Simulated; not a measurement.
# NaVF3: parallel and opposed starts, part 2 of 2

Does NaVF3 prefer parallel or opposed moments?

Plane-wave spin-polarised DFT; first run at PBEsol with U = 2.56 eV on V d; each input names its own settings.

So far. Step 3 (Run 2 (antiferro q=(1/2,1/2,1/2) +−)): The run ends antiferromagnetic, with moments up to 2.24 μB, 6.86 meV an atom below the first run in free energy. Step 4 (Order 3, typed as antiferro q=(0,0,1/2) +−): The run ends antiferromagnetic, with moments up to 2.24 μB, 2.25 meV an atom below the first run in free energy.

### Step 5. Start 4: antiferro q=(0,1/2,1/2) +−

Level of this step: PBEsol with U = 2.56 eV on V d; plane-wave spin-polarised DFT, collinear, default PAW files, self-consistent single point.

A self-consistent run from these starting moments shows which magnetic state they lead to.

The shells start from the occupation matrices of the lowest run so far, in the hope that the orders share one orbital state.

This order needs a doubled cell of 10 atoms.

This run holds the same structure in another cell (b 4.168 → 8.336 Å, c 8.336 → 5.894 Å, α 90.0 → 45.0°).

The input, input.yaml:

```yaml
crystal:
  lattice:
    - [4.167837, 0.0, 0.0]
    - [0.0, 8.335674, 0.0]
    - [0.0, 4.167837, 4.167837]
  atoms:
    - { symbol: Na, position: [0.0, 0.0, 0.0] }
    - { symbol: Na, position: [0.0, 0.5, 0.0] }
    - { symbol: V, position: [0.5, 0.0, 0.5], spin: 2.0 }
    - { symbol: V, position: [0.5, 0.5, 0.5], spin: -2.0 }
    - { symbol: F, position: [0.0, 0.0, 0.5] }
    - { symbol: F, position: [0.0, 0.5, 0.5] }
    - { symbol: F, position: [0.5, 0.75, 0.5] }
    - { symbol: F, position: [0.5, 0.25, 0.5] }
    - { symbol: F, position: [0.5, 0.25, 0.0] }
    - { symbol: F, position: [0.5, 0.75, 0.0] }
magnetization:
  spin_polarized: true
kpoints:
  mp_grid: { grid: [8, 4, 8] }
hamiltonian:
  xc: pbesol
  hubbard:
    occupation_matrices:
      a1_more:
        matrix:
          - [0.1173, 0.0, 0.0, 0.0, 0.0]
          - [0.0, 0.9959, 0.0, 0.0, 0.0]
          - [0.0, 0.0, 0.9959, 0.0, 0.0]
          - [0.0, 0.0, 0.0, 0.1173, 0.0]
          - [0.0, 0.0, 0.0, 0.0, 0.9959]
      a1_less:
        matrix:
          - [0.0947, 0.0, 0.0, 0.0, 0.0]
          - [0.0, 0.0406, 0.0, 0.0, 0.0]
          - [0.0, 0.0, 0.0406, 0.0, 0.0]
          - [0.0, 0.0, 0.0, 0.0947, 0.0]
          - [0.0, 0.0, 0.0, 0.0, 0.0406]
    sites:
      - { site: 2, l: d, u_eff: 2.56, starting_ns: [{ spin: up, occupation_matrix: a1_more }, { spin: down, occupation_matrix: a1_less }] }
      - { site: 3, l: d, u_eff: 2.56, starting_ns: [{ spin: up, occupation_matrix: a1_less }, { spin: down, occupation_matrix: a1_more }] }
    projectors: ortho-atomic
scf:
  occupations: { method: fermi_dirac, width: 0.1 }
  lower_state_search: "off"
checkpoint:
  write: ground.run
  compress: false
  write_wavefunctions: false
  write_every: 100000
```

Run with:

```bash
$ dft run input.yaml --threads 4 --pin off --max-ram 8192MiB --backend cpu --events-out ev --progress --plain --runs-dir out
```

Numbers of over 12 decimals in the logs are rounded to 6 here.

The program printed:

```text
[...]
Crystal: 10 atoms, lattice volume = 144.798 Å³
Basis set: ecut = 420 eV, 2817 PW (Γ)
Bands: 55, of which v1, the nominal top of the filled ones, is band 43 counted from 1 (42 counted from 0)
Symmetry: 16 space group operations
[...]
k-points: 45 of 256
[...]
Starting moments: Σ|m| = 4 μB on 2 of 10 sites
[...]
Free energy (F): -13531.125522 eV
[...]
Internal energy: -13531.124372 eV  (E = F + TS)
E sigma→0 (E₀):  -13531.124947 eV
Entropy (-TS):   -0.001150 eV (-0.115 meV/atom)
Fermi energy:    6.556986 eV
[...]
--- Specified on-site occupations, and those of the state reported ---
  electrons in the specified blocks: 7.0670 specified, 7.0617 found
[...]
Occupation matrices written to <dir>
[key lines of the parts left out:]
SCF converged after 13 iterations
Magnetization: 0.0000 μB (43.0000 up, 43.0000 down)
```

Run time: 8.4 s. Hardware: 4 threads of Arm Neoverse V2, shared host; peak memory 0.91 GiB.

The run ends antiferromagnetic, with moments up to 2.24 μB, 4.56 meV an atom below the first run in free energy.

### Step 6. Run 5 (ferro +)

The same order again, its shells started from the orbital state of the lowest run.

The input, input.yaml:

```yaml
crystal:
  lattice:
    - [4.167837, 0.0, 0.0]
    - [0.0, 4.167837, 0.0]
    - [0.0, 0.0, 4.167837]
  atoms:
    - { symbol: Na, position: [0.0, 0.0, 0.0] }
    - { symbol: V, position: [0.5, 0.5, 0.5], spin: 2.0 }
    - { symbol: F, position: [0.0, 0.5, 0.5] }
    - { symbol: F, position: [0.5, 0.0, 0.5] }
    - { symbol: F, position: [0.5, 0.5, 0.0] }
magnetization:
  spin_polarized: true
kpoints:
  mp_grid: { grid: [8, 8, 8] }
hamiltonian:
  xc: pbesol
  hubbard:
    occupation_matrices:
      a1_more:
        matrix:
          - [0.1173, 0.0, 0.0, 0.0, 0.0]
          - [0.0, 0.9959, 0.0, 0.0, 0.0]
          - [0.0, 0.0, 0.9959, 0.0, 0.0]
          - [0.0, 0.0, 0.0, 0.1173, 0.0]
          - [0.0, 0.0, 0.0, 0.0, 0.9959]
      a1_less:
        matrix:
          - [0.0947, 0.0, 0.0, 0.0, 0.0]
          - [0.0, 0.0406, 0.0, 0.0, 0.0]
          - [0.0, 0.0, 0.0406, 0.0, 0.0]
          - [0.0, 0.0, 0.0, 0.0947, 0.0]
          - [0.0, 0.0, 0.0, 0.0, 0.0406]
    sites:
      - { site: 1, l: d, u_eff: 2.56, starting_ns: [{ spin: up, occupation_matrix: a1_more }, { spin: down, occupation_matrix: a1_less }] }
    projectors: ortho-atomic
scf:
  occupations: { method: fermi_dirac, width: 0.1 }
  lower_state_search: "off"
checkpoint:
  write: ground.run
  compress: false
  write_wavefunctions: false
  write_every: 100000
```

The program printed:

```text
[...]
Crystal: 5 atoms, lattice volume = 72.399 Å³
Basis set: ecut = 420 eV, 1365 PW (Γ)
Bands: 28, of which v1, the nominal top of the filled ones, is band 22 counted from 1 (21 counted from 0)
Symmetry: 48 space group operations
[...]
k-points: 35 of 512
[...]
Starting moments: Σ|m| = 2 μB on 1 of 5 sites
[...]
Free energy (F): -6765.539945 eV
[...]
Internal energy: -6765.538682 eV  (E = F + TS)
E sigma→0 (E₀):  -6765.539313 eV
Entropy (-TS):   -0.001263 eV (-0.253 meV/atom)
Fermi energy:    6.615034 eV
[...]
--- Specified on-site occupations, and those of the state reported ---
  electrons in the specified blocks: 3.5335 specified, 3.5258 found
[...]
Occupation matrices written to <dir>
[key lines of the parts left out:]
SCF converged after 12 iterations
Magnetization: 2.9998 μB (22.9999 up, 20.0001 down)
```

Wall time 2.3 s (4 threads); peak memory 0.44 GiB; 8.5 s of CPU time.

The run ends ferromagnetic, with moments up to 2.24 μB.

It ends on the same state as the earlier run of this order.

### Step 7. Ranking

Lowest of the starts tried; no proof of the ground state. Ranking, by row:

```csv
typed order,final state,order kept,energy over the lowest (meV an atom),energy (meV a magnetic atom),largest moment (μB),net moment (μB a cell),atoms
"antiferro q=(1/2,1/2,1/2) +-",antiferromagnetic,yes,0,0,2.238,0,10
"antiferro q=(0,1/2,1/2) +-",antiferromagnetic,yes,2.301,11.51,2.239,0,10
"antiferro q=(0,0,1/2) +-",antiferromagnetic,yes,4.615,23.07,2.24,0,10
ferro +,ferromagnetic,yes,6.864,34.32,2.242,3,5
```

### Step 8. Check by the couplings

Couplings from a run on the lowest state (constrained moments), the nearest shells, then any above a tenth of the largest J:

```csv
pair,distance (Å),mean J (meV),range within the shell (meV)
V–V,4.17,-2.96,0
V–V,5.89,0.00866,0
V–V,7.22,9.1e-4,0
V–V,8.34,3.5e-4,0
V–V,9.32,2.5e-4,0
```

With E = −Σ J e·e over ordered pairs, summed pair by pair out to 10.21 Å, the orders cost (meV a magnetic atom):

```csv
typed order,self-consistent,from the couplings
"antiferro q=(1/2,1/2,1/2) +-",0.0,0.0
"antiferro q=(0,1/2,1/2) +-",11.5,11.9
"antiferro q=(0,0,1/2) +-",23.1,23.8
ferro +,34.3,35.5
```

### Step 9. Outcome

- lowest state found: antiferromagnetic (typed antiferro q=(1/2,1/2,1/2) +−)
- largest site moment in that state: 2.24 μB
- net moment a cell in that state: 0 μB
- next state: antiferromagnetic, 11.5 meV a magnetic atom higher

**Reading.** Of the runs that finished, the antiferromagnetic state from the start «antiferro q=(1/2,1/2,1/2) +−» lies lowest, with moments up to 2.24 μB, 12 meV a magnetic atom below the next, another antiferromagnetic state. The moments on V change by no more than 1 % between the orders, so they keep their size. The couplings rank the orders as the self-consistent runs do; the largest miss is 1.14 meV, on an order at 34.3 meV.

What this leaves open: Only 4 distinct end states were reached, which is no proof of the ground state: further patterns and wavevectors are not in the ranking. The cell is a computed entry of a database, at its computed volume; whether it is the phase that this substance takes at low temperature was not checked, so the results belong to this structure alone. The program's own search for lower states was off in the run that this rests on.

[Logs and program files are shortened in this print: banners, set-up blocks, solver, clock and traceback lines can be left out without a mark of their own.]

[Logs are printed without paths, hosts, clocks, repeated set-up lines and the standing remarks that a program may print on its own settings, such as how far it seeks lower states.]

[Hosts, paths, dates, database ids (printed as entryN), source tags and the programs' standing remarks are cut or masked in the printed files.]

[Where a cell is said to come from a database of computed structures, the database is the Materials Project.]
